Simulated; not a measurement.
# V2O5 (layers cut from the bulk crystal): band gap by G0W0 on PBEsol, part 2 of 4

Wanted: the gap of V2O5 (layers cut from the bulk crystal) with a many-body correction, and the time that it takes.

PBEsol, then G0W0 on it, plane waves, PAW. Known limits of the many-body steps: finite bands, screening cutoff and k mesh; no spin-orbit coupling in G0W0; no spin polarisation; screening cutoff under 40 eV in some runs.

So far. Step 2 (Relaxing the structure): The program's warnings for this run: band table not solved further; xc potential rough in thin density.

## 3. Bands along the symmetry lines

Levels along a band path and on the mesh show where this functional puts the band edges.

This step: DFT, PBEsol, plane waves, PAW; PAW set soft_1.

The cell differs from the one that the last finished run ended in (c 36.400 → 32.300 Å).

input.yaml

```yaml
crystal:
  lattice:
    - [6.2321272406, 0.0138519239, 0.0]
    - [1.6050157544, 6.2422893518, 0.0]
    - [0.0, 0.0, 32.3]
  atoms:
    - { symbol: O, position: [0.6548563055, 0.8853358069, 0.4299229422] }
    - { symbol: O, position: [0.9652492083, 0.307019585, 0.4410496874] }
    - { symbol: O, position: [0.0088111111, 0.8787485282, 0.4777852016] }
    - { symbol: V, position: [0.7191148331, 0.8830084327, 0.4767225207] }
    - { symbol: V, position: [0.8686038878, 0.3376915269, 0.486295923] }
    - { symbol: O, position: [0.659620787, 0.1868788248, 0.4930962243] }
    - { symbol: O, position: [0.7583868568, 0.6100831308, 0.4948866658] }
    - { symbol: O, position: [0.3379892575, 0.5249390607, 0.5051133342] }
    - { symbol: O, position: [0.4367553273, 0.9481433666, 0.5069037757] }
    - { symbol: V, position: [0.2277722265, 0.7973306645, 0.513704077] }
    - { symbol: V, position: [0.3772612812, 0.2520137588, 0.5232774793] }
    - { symbol: O, position: [0.0875650032, 0.2562736632, 0.5222147984] }
    - { symbol: O, position: [0.131126906, 0.8280026064, 0.5589503126] }
    - { symbol: O, position: [0.4415198088, 0.2496863845, 0.5700770578] }
  periodic: [true, true, false]
kpoints:
  mp_grid: { grid: [4, 4, 1] }
  band_path:
    path: [[0, 0, 0], [0.5, 0, 0], [0.5, 0.5, 0], [0, 0.5, 0], [0, 0, 0]]
    npoints: 10
hamiltonian:
  xc: pbesol
  pseudopotentials: { kind: paw, paw: { folder: soft_1 }, xc_functional: pbe }
scf:
  occupations: { method: fermi_dirac, width: 0.02 }
  n_extra_bands: 8
output:
  eigenvalues: true
  forces: true
  stress: true
  write_density: true
  write_potential: true
  elf: true
  volumetric_format: npy
```

On the command line:

```
$ dft run input.yaml --threads 2 --pin off --max-ram 73728MiB --backend cuda --events-out ev --progress --plain --runs-dir out --devices 1 --max-vram 13GiB
```

Numbers of over 12 decimals in the logs are rounded to 6 here.

The log of the run:

```text
[...]
GPUs: using 1 of 1 available (devices: 1).
[...]
GPU FFT provider: cuFFT
GPU libraries: cuBLAS 13.8.2, cuFFT 12.4.0, cuSOLVER 12.3.4
Crystal: 14 atoms, lattice volume = 1255.840 Å³
Basis set: ecut = 420 eV, 24541 PW (Γ), exchange–correlation on 90×90×432 points (8 copies of the dense FFT grid, shifted against one another)
Bands: 64, of which v1, the nominal top of the filled ones, is band 56 counted from 1 (55 counted from 0)
Symmetry: 2 space group operations
[...]
k-points: 10 of 16
[...]
GPU buffer pool allocated for 437400 grid points (all kernels)
[...]
SCF iter   1: F=—  HF=-17174.217747 eV  |F-HF|=—  |Δ(HF+E_count)|=         —  Δρ=8.64e-2  dr2=9.69e1  ethr=3.10e-3  ⟨swp⟩=10.6  Hψ=3296  notcnv=0
[...]
SCF iter  16: F=-17155.858634 eV  HF=-17155.858634 eV  |F-HF|=6.23e-8  |Δ(HF+E_count)|=   2.83e-7  Δρ=1.53e-6  dr2=3.49e-8  ethr=8.93e-11  ⟨swp⟩=25.6  Hψ=6190  notcnv=0
SCF 1 converged in 16 iterations: F = -17155.858634 eV  dr2 = 3.49e-8
[...]
NSCF: frozen V_eff on 41 k-points
[...]
SCF converged after 16 iterations
Free energy (F): -17155.858634 eV
[...]
Internal energy: -17155.858634 eV  (E = F + TS)
E sigma→0 (E₀):  -17155.858634 eV
Fermi energy:    -7.728039 eV
[...]
--- Forces (eV/Å), atoms counted from 1 ---
  atom   1  O      0.00042337    -0.00053568    -0.01775711
  atom   2  O     -0.00064440     0.00031775    -0.01346999
  atom   3  O     -0.00483723     0.00325583    -0.00551723
  atom   4  V      0.00232943     0.00087768    -0.01202320
  atom   5  V     -0.00479689    -0.00102818    -0.01283716
  atom   6  O     -0.00306324    -0.00134337    -0.00128956
  atom   7  O     -0.00103288     0.00220317    -0.00154656
  atom   8  O      0.00103288    -0.00220317     0.00154656
  atom   9  O      0.00306324     0.00134337     0.00128956
  atom  10  V      0.00479689     0.00102818     0.01283716
  atom  11  V     -0.00232943    -0.00087768     0.01202320
  atom  12  O      0.00483723    -0.00325583     0.00551723
  atom  13  O      0.00064440    -0.00031775     0.01346999
  atom  14  O     -0.00042337     0.00053568     0.01775711
  max |Σ_I F_I| component: 3.47e-18 eV/Å
--- 2D stress c σ (N/m, compression-positive) ---
        0.406051      -0.005667       0.000000
       -0.005667       0.404812       0.000000
        0.000000       0.000000       0.000000
  P = ½ c Tr σ = 0.4054 N/m
--- Band table (eV; the first three rows and the last of 10) ---
  k-point 0: bands = [... 52 lower, -9.3190, -9.1916, -9.0245, -8.9749, -6.1953, -6.1644, -5.1831, -5.1548, ... 4 higher]
  k-point 1: bands = [... 52 lower, -9.3959, -9.1717, -8.9631, -8.9431, -6.2377, -6.2193, -5.3062, -5.1043, ... 4 higher]
  k-point 2: bands = [... 52 lower, -9.4183, -9.1564, -9.0117, -8.9319, -6.2894, -6.2626, -5.2203, -5.0931, ... 4 higher]
  k-point 9: bands = [... 52 lower, -9.3303, -9.1443, -9.0878, -8.8783, -6.5678, -6.5629, -5.4484, -5.2594, ... 4 higher]
```

Run time: 16 s. Hardware: 1 × NVIDIA H100 80GB HBM3 (shared by 6 runs) with 2 threads of AMD EPYC 7R13 (Zen 3), shared host; peak memory 1.5 GiB; 18 s of CPU time.

Numbers from this step:

```yaml
filled_bands: 56
gap: 2.293 eV
valence_top_at: S
conduction_bottom_at: k = (0.500, 0.400, 0.000)
least_direct_gap: 2.302 eV
cell_height: 32.3 Å
thickness_between_outer_atoms: 4.527 Å
ionisation_potential_top_face: 8.878 eV
electron_affinity_top_face: 6.586 eV
```

Over mesh and path the gap is 2.293 eV, from k = (0.500, 0.500, 0.000) to k = (0.500, 0.400, 0.000). The least direct gap found is 2.302 eV, at k = (0.500, 0.450, 0.000). On the 4×4×1 mesh alone the same run gives 2.310 eV, so that mesh misses an edge of PBEsol: 2.310 − 2.293 = +0.017 eV. The program's warnings for this run: xc potential rough in thin density.

The electronic bands at the labelled points (eV, zero at the top of the highest nominally filled band):

```csv
point,band 53,band 54,band 55,band 56,band 57,band 58,band 59,band 60
Γ,-0.44,-0.31,-0.15,-0.10,2.68,2.71,3.70,3.72
halfway,-0.50,-0.31,-0.14,-0.07,2.54,2.60,3.52,3.65
X,-0.47,-0.37,-0.09,-0.05,2.39,2.48,3.46,3.53
halfway,-0.42,-0.31,-0.14,-0.08,2.32,2.44,3.44,3.61
S,-0.45,-0.27,-0.21,0.00,2.31,2.32,3.43,3.62
halfway,-0.40,-0.34,-0.17,-0.05,2.43,2.47,3.59,3.72
Y,-0.54,-0.28,-0.13,-0.05,2.59,2.62,3.66,3.79
halfway,-0.52,-0.29,-0.08,-0.06,2.64,2.66,3.57,3.77
Γ,-0.44,-0.31,-0.15,-0.10,2.68,2.71,3.70,3.72
```

Electrostatic potential energy in the ca plane at fractional y = 0.250, with atoms of V and O within 0.2 Å of it. With pseudopotentials it is smooth inside the atoms' cores, unlike the true potential.

Ten even steps from '0' (-45 eV) to '9' (0 eV), each cell a mean:
```
99999999999999999994004301478999999999999999
99999999999999999998556100278999999999999999
99999999999999999999987300378999999999999999
99999999999999999999998644689999999999999999
99999999999999999999998853589999999999999999
99999999999999999999999820289999999999999999
99999999999999999999999831378899999999999999
99999999999999999999999986666786479999999999
99999999999999999999999987410340028999999999
99999999999999999999999986100010017999999999
99999999999999999999999985000022149999999999
99999999999999999999999986200057799999999999
99999999999999999999999988632478999999999999
99999999999999999999999998743689999999999999
99999999999999999999999998400389999999999999
99999999999999999998668887300289999999999999
99999999999999999995116755511699999999999999
```
Columns run along c (16.0 Å, from fractional 0.21 to 0.71 of the cell; values clipped at the 3rd and 97th percentile), rows up along a (6.2 Å). Atoms in or near the plane, at fractional coordinates: V at (0.52, 0.38), O at (0.52, 0.09), O at (0.57, 0.44).

ELF in the ca plane at fractional y = 0.250, with atoms of V and O within 0.2 Å of it. It is the smooth field of the valence electrons, not physical close to the nuclei.

Ten even steps from '0' (0.00) to '9' (0.86), each cell a mean:
```
00000000000136998853533787410000000000000000
00000000000025899835751133100000000000000000
00000000000013577523541000000000000000000000
00000000000001233112343200000000000000000000
00000000000000000136888620000000000000000000
00000000000000000269989720123210000000000000
00000000000000000279999511577642000000000000
00000000000000000257885213899974100000000000
00000000000000000023423544878985200000000000
00000000000000000000027874757985200000000000
00000000000000000000048885689974100000000000
00000000000000000000026773488752100000000000
00000000000000000000013431134321000000000000
00000000000001233200257775200000000000000000
00000000000013577631388789610000000000000000
00000000000025899862278579720000000000000000
00000000000137998962148999730000000000000000
```
Columns run along c (16.0 Å, from fractional 0.26 to 0.76 of the cell), rows up along a (6.2 Å). Atoms in or near the plane, at fractional coordinates: V at (0.52, 0.38), O at (0.52, 0.09), O at (0.57, 0.44).

[end of part 2 of 4]

[Paths, hosts, dates, memory and timing lines, banners, echoed tables and standing remarks are left out of the program output.]

[Logs are printed without paths, hosts, clocks, repeated set-up lines and the standing remarks that a program may print on its own settings, such as how far it seeks lower states.]

[Runs of the session that timed out or met a known fault of the program may be left out.]

[Cells called generated may have been cut or substituted from an entry of the Crystallography Open Database or the Materials Project.]

[Hosts, paths, dates, database ids (printed as entryN), source tags and the programs' standing remarks are cut or masked in the printed files.]
